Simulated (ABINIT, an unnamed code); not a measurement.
# KBr (Fm-3m): the gap against temperature, part 2 of 2

Aim: how phonons shift the band gap of KBr (Fm-3m), at zero temperature and above.

ABINIT 10.8.3; DFT LDA, scalar-relativistic, plane waves, PseudoDojo norm-conserving pseudopotentials.

So far. Step 12 (Band edges against temperature): At 0 K, on the mass shell, the valence top moves by +35 meV and the conduction bottom by -17 meV; Fan and Debye-Waller terms largely cancel. Step 13 (Electron-phonon self-energy): At 0 K, on the mass shell, the valence top moves by +41 meV and the conduction bottom by -22 meV; Fan and Debye-Waller terms largely cancel. The relaxed cell has a = 6.370 Å (conventional setting).

### Step 14. Electron-phonon self-energy

On the same mesh the broadening is made smaller; the limit of no broadening needs ever denser meshes.

File zpr.abi:

```
# electron-phonon self-energy
optdriver 7
eph_task 4
getwfk_filepath "nscfo_WFK"
getddb_filepath "all_DDB"
getdvdb_filepath "all_DVDB"
getpot_filepath "gso_POT"
eph_stern 1
ddb_ngqpt 2 2 2
eph_ngqpt_fine 12 12 12
eph_intmeth 1
zcut 0.02 eV
tmesh 0.0 100.0 7
gw_qprange 0
symsigma 1
eph_np_pqbks 1 4 1 1 1
dipquad 0
quadquad 0
prtphdos 0
ph_nqpath 0

# basis, mesh and filling
ecut 32.0
ngkpt 12 12 12
nshiftk 1
shiftk 0.0 0.0 0.0
istwfk *1
occopt 1
nband 14
nstep 100
diemac 9.0
prtebands 0
prtgsr 0
useylm 1

# cell and atoms
acell 3*1.0 Angstrom
rprim 
    -3.185056728 0.0 3.185056728
    0.0 3.185056728 3.185056728
    -3.185056728 3.185056728 0.0
ntypat 2
znucl 19 35
natom 2
typat 1 2
xred 
    0.0 0.0 0.0
    0.5 0.5 0.5
pp_dirpath "./pseudo"
pseudos "K.upf, Br.upf"
```

Run with:

```console
OMP_NUM_THREADS=1 mpirun -n 4 abinit zpr.abi > zpr.log
```

Read from the output:

```
zero-point shift of the gap : -87 meV
shift of the gap at 300 K   : -314 meV
```

At zero temperature. Terms at the band edges:

```csv
edge,k (fractions),Kohn-Sham level (eV),Fan (meV),Debye-Waller (meV),sum (meV),Z
valence top,0 0 0,0.461,-327,390,64,0.672
conduction bottom,0 0 0,4.786,-323,300,-23,0.962
```

At 0 K, on the mass shell, the valence top moves by +64 meV and the conduction bottom by -23 meV; Fan and Debye-Waller terms largely cancel.

### Step 15. The sums compared

A converged shift doesn't depend on mesh or broadening.

On the mass shell; meshes finer than the solved one use interpolated potentials. Shifts by mesh:

```csv
q mesh of the sum,broadening (eV),shift at 0 K (meV),shift at 300 K (meV)
2x2x2,0.1,-18,-79
6x6x6,0.1,-52,-205
12x12x12,0.1,-63,-233
12x12x12,0.02,-87,-314
```

### Step 16. The same in the unnamed code

A second program on the same cell, potentials, cutoff and meshes tests the implementation of the phonon response, not its convergence. Its field response is summed in its own way.

This step: DFT LDA, scalar-relativistic, plane waves, PseudoDojo norm-conserving pseudopotentials (unnamed code).

File input.yaml:

```yaml
crystal:
  lattice:
    - [-3.1850567283, 0.0, 3.1850567283]
    - [0.0, 3.1850567283, 3.1850567283]
    - [-3.1850567283, 3.1850567283, 0.0]
  atoms:
    - { symbol: K, position: [0.0, 0.0, 0.0] }
    - { symbol: Br, position: [0.5, 0.5, 0.5] }
kpoints:
  mp_grid: { grid: [6, 6, 6] }
hamiltonian:
  xc: lda
  pseudopotentials: { kind: nc, accuracy: standard }
scf:
  occupations: { method: fixed }
output:
  eigenvalues: true
basis:
  ecutwfc: 870.764
phonons:
  method: dfpt
  dielectric: true
  rigid_motions: translations
  qmesh: [2, 2, 2]
  temperatures: { t_max: 1000, t_step: 50 }
  qpath:
    path:
      - [[0.0, 0.0, 0.0], [0.0, 0.5, 0.5], [0.0, 0.625, 0.375]]
      - [[-0.375, 0.375, 0.0], [0.0, 0.0, 0.0], [0.0, 0.5, 0.0], [-0.25, 0.5, 0.25], [0.0, 0.5, 0.5]]
    npoints: 10
```

Run with:

```console
dft run input.yaml --threads 4 --pin off --max-ram 8192MiB --backend cpu --events-out ev --progress --plain --runs-dir out
```

It took 24 s on 4 threads; peak memory 0.73 GiB; 93 s of CPU time.

This step gave:

```
sum-rule residual before enforcement     : 9.75e-4 eV/Å²
miss of the charge sum rule              : 2.35e-4 e
estimated error of the dielectric tensor : 0.005415
estimated error of the Born charges      : 0.009638 e
mean frequency                           : 99 cm⁻¹
Debye temperature (second moment)        : 197 K
logarithmic mean frequency               : 90.7 cm⁻¹
mean high-frequency dielectric constant  : 2.760
highest mode moved by the LO-TO term     : 172.3 cm⁻¹
zero-point energy per atom               : 18.41 meV
heat capacity at 300 K                   : 24.41 J/(mol atoms K)
vibrational entropy at 300 K             : 45.98 J/(mol atoms K)
```

Transverse modes. Infrared lines, with heights relative to the strongest:

```csv
position (cm⁻¹),label,"IR intensity ((D/Å)²/amu), degenerate modes summed, relative"
130,T1u,100
```

### Step 17. The two compared: ABINIT PseudoDojo and the unnamed code, PseudoDojo

Numbers from this step:

```
root-mean-square difference             : 0 cm⁻¹
largest difference                      : 0.01 cm⁻¹
root-mean-square difference on the path : 0 cm⁻¹
largest difference on the path          : 0.1 cm⁻¹
```

The two runs side by side. Further quantities:

```csv
quantity,ABINIT PseudoDojo,"unnamed code, PseudoDojo"
mean ε∞,2.761,2.76
"largest Born charge in size (e; the first before, the second after the charge sum rule)",1.103,1.103
```

The interpolated bands of the two lie on top of each other.

At the solved wavevectors the largest difference (acoustic modes at Γ apart) is 0.006 % of the highest mode.

### Step 18. Results

| Property | Result |
| --- | --- |
| space group after relaxation | Fm-3m |
| volume per atom | 32.3 Å³ |
| highest optical zone-centre mode (no LO-TO term) | 130.0 cm⁻¹ |
| highest mode moved by the LO-TO term | 172.2 cm⁻¹ |
| mean high-frequency dielectric constant | 2.76 |
| largest Born charge in size (third of the trace) | 1.10 e |
| mean static dielectric constant | 4.85 |
| q mesh | 2×2×2 |
| lowest mode on the q mesh (acoustic ones at the zone centre apart) | 39.5 cm⁻¹ |
| zero-point energy per atom | 18.4 meV |
| heat capacity at 300 K | 24.4 J/(mol atoms K) |
| vibrational entropy at 300 K | 45.9 J/(mol atoms K) |
| Kohn-Sham gap on the mesh | 4.33 eV |
| zero-point shift of the gap | -87 meV |
| shift of the gap at 300 K | -314 meV |
| imaginary modes on the q mesh | none |
| largest difference from the unnamed code, PseudoDojo | 0.01 cm⁻¹ |

In words: Electron-phonon coupling alone, on the mass shell and without the expansion of the lattice, changes the 4.33 eV Kohn-Sham gap of KBr (Fm-3m) by -87 meV at 0 K and by -314 meV at 300 K, in the last sum; the other sums gave -18, -52 and -63 meV at 0 K, so the value is not converged. At the LDA level the optical modes of KBr (Fm-3m) at the zone centre (no LO-TO term) lie at 130 cm⁻¹. Along the directions run, the highest mode that the macroscopic field moves lies at 172 cm⁻¹. Lattice motion raises the mean dielectric constant from 2.761 to 4.846. The Born charge of Br is -1.103 e against a formal charge of -1, somewhat above it. The Lyddane-Sachs-Teller relation holds: (ωLO/ωTO)² is 1.75 and ε₀/ε∞ is 1.75. ABINIT PseudoDojo and the unnamed code, PseudoDojo agree to 0.01 cm⁻¹ (0.006 % of the highest mode compared) on all solved modes but the acoustic ones at Γ, without the LO-TO term. These are harmonic frequencies at zero temperature: anharmonic shifts and linewidths and thermal expansion are left out. The unnamed code warns that the cutoff lies 11 % under the one recommended for these files; agreement at one cutoff is not convergence.

[Host names and launcher messages were left out of these logs when they were recorded.]

[Logs are printed without paths, hosts, clocks, repeated set-up lines and the standing remarks that a program may print on its own settings, such as how far it seeks lower states.]

[Hosts, paths, dates, database ids (printed as entryN), source tags and the programs' standing remarks are cut or masked in the printed files.]
